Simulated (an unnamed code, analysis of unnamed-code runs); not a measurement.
# O–H stretch of the B–H pair in alpha-quartz: harmonic frequency and anharmonic shift from four energies

Hydroxyl bands in the infrared spectrum reveal which impurities a quartz crystal or a high-purity quartz sand contains. When boron replaces silicon, a proton on a neighbouring oxygen restores the charge, and its O–H stretch marks the defect. A spectrometer records the transition 0 → 1, whereas a lattice-dynamics calculation gives the harmonic frequency. Can four energies along the mode supply both, and how far apart are they?

The energies were computed with the r2SCAN functional for one B–H pair in a cell of 72 host sites. The starting structure of one or more of the runs came from the Crystallography Open Database. The coordinate $Q$ is mass-weighted and runs along the harmonic eigenvector of the stretch.

| quantity | symbol | value | unit | origin |
| --- | --- | --- | --- | --- |
| step along the normal coordinate | $h$ | 0.071238 | u^½ Å | computed [1] |
| energy at −2h over the minimum | $E(−2h)$ | 0.74945 | eV | computed [1] |
| energy at −h over the minimum | $E(−h)$ | 0.15546 | eV | computed [1] |
| energy at +h over the minimum | $E(+h)$ | 0.11004 | eV | computed [1] |
| energy at +2h over the minimum | $E(+2h)$ | 0.37511 | eV | computed [1] |

[1] Computed: unnamed-code runs, post-processed, one-dimensional Schroedinger equation on a polynomial through r2SCAN energies along the local mode.

Constants: $\hbar$ = 1.0546×10⁻³⁴ J s; $e$ = 1.6022×10⁻¹⁹ C; $u$ = 1.6605×10⁻²⁷ kg; 0.12398 meV per cm⁻¹.

## A student's solution (contains a mistake)

I write $E=c_2Q^2+c_3Q^3+c_4Q^4$. Averaging the energies at $\pm h$ and at $\pm2h$ removes the odd terms:

$$s_1=\frac{0.11004+0.15546}{2}=0.13275\ \mathrm{eV},\qquad s_2=\frac{0.37511+0.74945}{2}=0.56228\ \mathrm{eV}$$

$$c_2=\frac{16s_1-s_2}{12h^2}=\frac{16\times0.13275-0.56228}{12\times0.071238^2}=25.64\ \mathrm{eV/(u\,Å^2)}$$

$$c_4=\frac{s_2-4s_1}{12h^4}=\frac{0.56228-4\times0.13275}{12\times0.071238^4}=101.2\ \mathrm{eV/(u^2\,Å^4)}$$

To get energies in eV I need $\hbar^2$ in matching units, with $1\ \mathrm{Å^2}=10^{-20}\ \mathrm{m^2}$:

$$\frac{\hbar^2}{\mathrm{u\,Å^2}}=\frac{(1.0546\times10^{-34})^2}{1.6605\times10^{-27}\times10^{-20}\times1.6022\times10^{-19}}=0.0041804\ \mathrm{eV}$$

The harmonic quantum, its wavenumber and the squared length unit are

$$\hbar\omega=\hbar\sqrt{2c_2}=\sqrt{2\times25.64\times0.0041804}=0.4630\ \mathrm{eV}$$

$$\tilde\nu_{\rm h}=\frac{10^3\times0.4630}{0.12398}=3734\ \mathrm{cm^{-1}},\qquad Q_0^2=\frac{\hbar^2}{\hbar\omega}=\frac{0.0041804}{0.4630}=0.009029\ \mathrm{u\,Å^2}$$

The average of $Q^3$ vanishes in every harmonic state, so the cubic term drops out. The quartic term shifts the fundamental by

$$\delta_4=3c_4Q_0^4=3\times101.2\times0.009029^2=0.0248\ \mathrm{eV}$$

$$\tilde\nu_{01}=\frac{10^3\times(0.4630+0.0248)}{0.12398}=3935\ \mathrm{cm^{-1}}$$

## Tutor's comments: a bond that hardens when stretched

The arithmetic is right, and everything up to $\delta_4$ can be kept. The mistake is the sentence that drops the cubic term. A vanishing average removes it in first order only.

The result itself gives a warning. It lies above the harmonic value, and a positive shift that grows with $n$ would make the levels spread apart on the way up. A bond that can break does the opposite, and the overtones of O–H stretches are known to fall below multiples of the fundamental. The data warn too: compressing the bond by $2h$ costs twice as much energy as stretching it by $2h$, yet this asymmetry has no effect on the answer.

## The constants from even and odd parts

Include a linear term $c_1Q$ to take up a small residual force; it is neglected in the levels. The even part at $jh$ is $s_j=c_2j^2h^2+c_4j^4h^4$, so

$$s_2-4s_1=12c_4h^4,\qquad 16s_1-s_2=12c_2h^2$$

The odd part is $o_j=[E(jh)-E(-jh)]/2=c_1jh+c_3j^3h^3$, and $o_2-2o_1=6c_3h^3$ is free of $c_1$.

## Second-order perturbation theory

Two approximations enter first: the nuclei move on the electronic ground-state energy, and only along this one straight line. Then

$$H=\frac{P^2}{2}+c_2Q^2+c_3Q^3+c_4Q^4,\qquad \omega^2=2c_2$$

With $Q=Q_0(a+a^\dagger)/\sqrt2$ and $Q_0^2=\hbar/\omega$, the first two terms give $\hbar\omega(n+\tfrac12)$. Applying $a+a^\dagger$ twice to a harmonic state gives

$$(a+a^\dagger)^2|n\rangle=\sqrt{(n+1)(n+2)}\,|n+2\rangle+(2n+1)|n\rangle+\sqrt{n(n-1)}\,|n-2\rangle$$

The squared norm of this vector is $\langle n|(a+a^\dagger)^4|n\rangle=6n^2+6n+3$. The quartic term in first order is therefore

$$\Delta E_n^{(4)}=\frac{c_4Q_0^4}{4}(6n^2+6n+3)=\frac32c_4Q_0^4\left(n^2+n+\frac12\right)$$

A third application gives the matrix elements of $(a+a^\dagger)^3$ from $|n\rangle$:

- to $n+3$: $\sqrt{(n+1)(n+2)(n+3)}$
- to $n+1$: $3(n+1)^{3/2}$
- to $n-1$: $3n^{3/2}$
- to $n-3$: $\sqrt{n(n-1)(n-2)}$

None leads back to $n$, which is the student's vanishing average. In second order each element is squared and divided by $E_n-E_m$:

$$\Delta E_n^{(3)}=\frac{c_3^2Q_0^6}{8\hbar\omega}\left[-\frac{(n+1)(n+2)(n+3)}{3}-9(n+1)^3+9n^3+\frac{n(n-1)(n-2)}{3}\right]$$

The first and last terms add to $-(3n^2+3n+2)$, the middle two to $-(27n^2+27n+9)$. Hence

$$\Delta E_n^{(3)}=-\frac{15}{4}\frac{c_3^2Q_0^6}{\hbar\omega}\left(n^2+n+\frac{11}{30}\right)$$

Since $Q_0^2$ is proportional to $\hbar$, both $Q_0^4$ and $Q_0^6/\hbar\omega$ go as $\hbar^2$. The two terms belong to the same order and must be kept together. From $n=0$ to $n=1$, $n^2+n$ rises by 2:

$$\hbar\omega_{01}=\hbar\omega+3c_4Q_0^4-\frac{15}{2}\frac{c_3^2Q_0^6}{\hbar\omega}$$

## The cubic term restored

$$c_3=\frac{(0.37511-0.74945)/2-(0.11004-0.15546)}{6\times0.071238^3}=-65.35\ \mathrm{eV/(u^{3/2}\,Å^3)}$$

$$\delta_3=-\frac{7.5\times(-65.35)^2\times0.009029^3}{0.4630}=-0.0509\ \mathrm{eV}$$

$$\tilde\nu_{01}=\frac{10^3\times(0.4630-0.0509+0.0248)}{0.12398}=3524\ \mathrm{cm^{-1}}$$

The cubic term is about twice the quartic one and of opposite sign. The fundamental lies 210 cm⁻¹ below the harmonic value.

| quantity | by hand | reference | unit | hand value less reference |
| --- | --- | --- | --- | --- |
| harmonic mode against the finite-displacement force constants | 3734 | 3737 (a) | cm⁻¹ | −3.0 (−0.1 %) |
| fundamental against the one-dimensional Schrödinger equation on a sixth-order fit through all points | 3524 | 3562 (a) | cm⁻¹ | −38 (−1.1 %) |
| fundamental against the measured mode | 3524 | 3595 (b) | cm⁻¹ | −71 (−2.0 %) |

(a) Full calculation, as in [1].

(b) Measured: "Structural evolution of water and hydroxyl groups during thermal, mechanical and chemical treatment of high purity natural quartz" (2020, PubMed Central 9055915); diffuse reflectance FTIR with peak fitting; high purity natural quartz sand, Spruce Pine; O-H stretch of B-related OH defect.

## What the comparison tests

The harmonic value agrees with that from the finite-displacement force constants, so the four energies give the curvature well.

The one-dimensional Schrödinger equation, solved on a sixth-order fit to r2SCAN energies along the same mode, tests the short polynomial and the perturbation theory, but not the functional. The miss of 1.1 % in the fundamental flatters the method: the two calculated references put the shift at 3562 − 3737 cm⁻¹, so ours, −210 cm⁻¹, is about a fifth too large.

Nearly all of this excess comes from the fit. If the energy also contains $c_5Q^5$ and $c_6Q^6$, then $o_2-2o_1=6c_3h^3+30c_5h^5$ and $s_2-4s_1=12c_4h^4+60c_6h^6$. The elimination therefore returns $c_3+5c_5h^2$ and $c_4+5c_6h^2$. A Morse curve shows the signs to expect:

$$D(1-e^{-aQ})^2=D\left(a^2Q^2-a^3Q^3+\tfrac{7}{12}a^4Q^4-\tfrac14a^5Q^5+\tfrac{31}{360}a^6Q^6-\dots\right)$$

Here $c_5$ has the sign of $c_3$, and $c_6$ that of $c_4$, so both constants come out too large in magnitude. Further energies of the full calculation along the same mode confirm this and put the excess at roughly 6 % for each. The cubic shift goes as $c_3^2$ and suffers twice that fraction; the quartic shift offsets about a quarter of the resulting error. With both constants corrected, the second-order formula comes close to the numerical solution, so higher orders of perturbation theory matter little here. Four energies thus supply both frequencies, but the distance between them only to about a fifth.

Against the measured band the estimate is 71 cm⁻¹ low. The fit and the perturbation theory account for 38 cm⁻¹ of this; the remaining 33 cm⁻¹ separate the one-dimensional solution from experiment. Semilocal functionals tend to soften O–H bonds, and an error of about 1 % would suffice, so this cause has the right sign and size; it is argued, not shown. Coupling to the O–H wagging motions may contribute with either sign. A straight cut through a curved path would overstate the quartic term and raise the estimate, so it cannot explain a low value. The reference is a fitted peak in the diffuse reflectance of natural quartz sand, and its use here rests on the assignment of that peak to boron.

## Where the formula holds

**Excitation.** Both shifts must be small against $\hbar\omega$, as they are here for the fundamental. They grow as $n^2+n$, and the state $n=1$, whose energy lies well above $E(+2h)$, already reaches past the outermost point on the stretched side. Higher overtones need a wider cut and a numerical solution of the Schrödinger equation.

**Shape of the well.** In a strong, nearly symmetric hydrogen bond the well becomes very flat or splits into two with a low barrier between them. The expansion about one minimum then fails, and in a double well the proton can tunnel between the two sites.

**Coupling.** If a combination of other modes falls close to the stretch, the two mix in a Fermi resonance, and a calculation in several coordinates is required.

**Temperature.** At room temperature the thermal energy is far below $\hbar\omega$, so the stretch stays in its ground state. The band still moves and broadens with heating, through thermal expansion and coupling to soft lattice modes, which this model omits. Beyond the transition to beta-quartz the cut must be computed afresh.

**Concentration.** The model describes separate B–H pairs. Where pairs come close to each other or to other defects, the local geometry changes and each arrangement needs its own cut.

Wall times in the study that this comes from, which may hold more runs than are used here (unnamed code, r2SCAN, cutoff 500 eV), all on 4 threads of Intel Xeon 6975P-C (Granite Rapids), shared host:

| run | formula | atoms | k-mesh | runs | wall time |
| --- | --- | --- | --- | --- | --- |
| cell relaxation | SiO2 | 9 | 7×7×5 | 1 | 14 s |
| relaxation of atoms | Si23BHO48 | 73 | 1×1×1 | 1 | 3 min |
| phonons of some atoms, from a saved state | Si23BHO48 | 73 | 1×1×1 | 1 | 4.9 min |
| SCF, from a saved state | Si23BHO48 | 73 | 1×1×1 | 9 | 12 to 13 s each |

Each time is that of one step. Some steps read the files of earlier runs, which need not all be listed here.
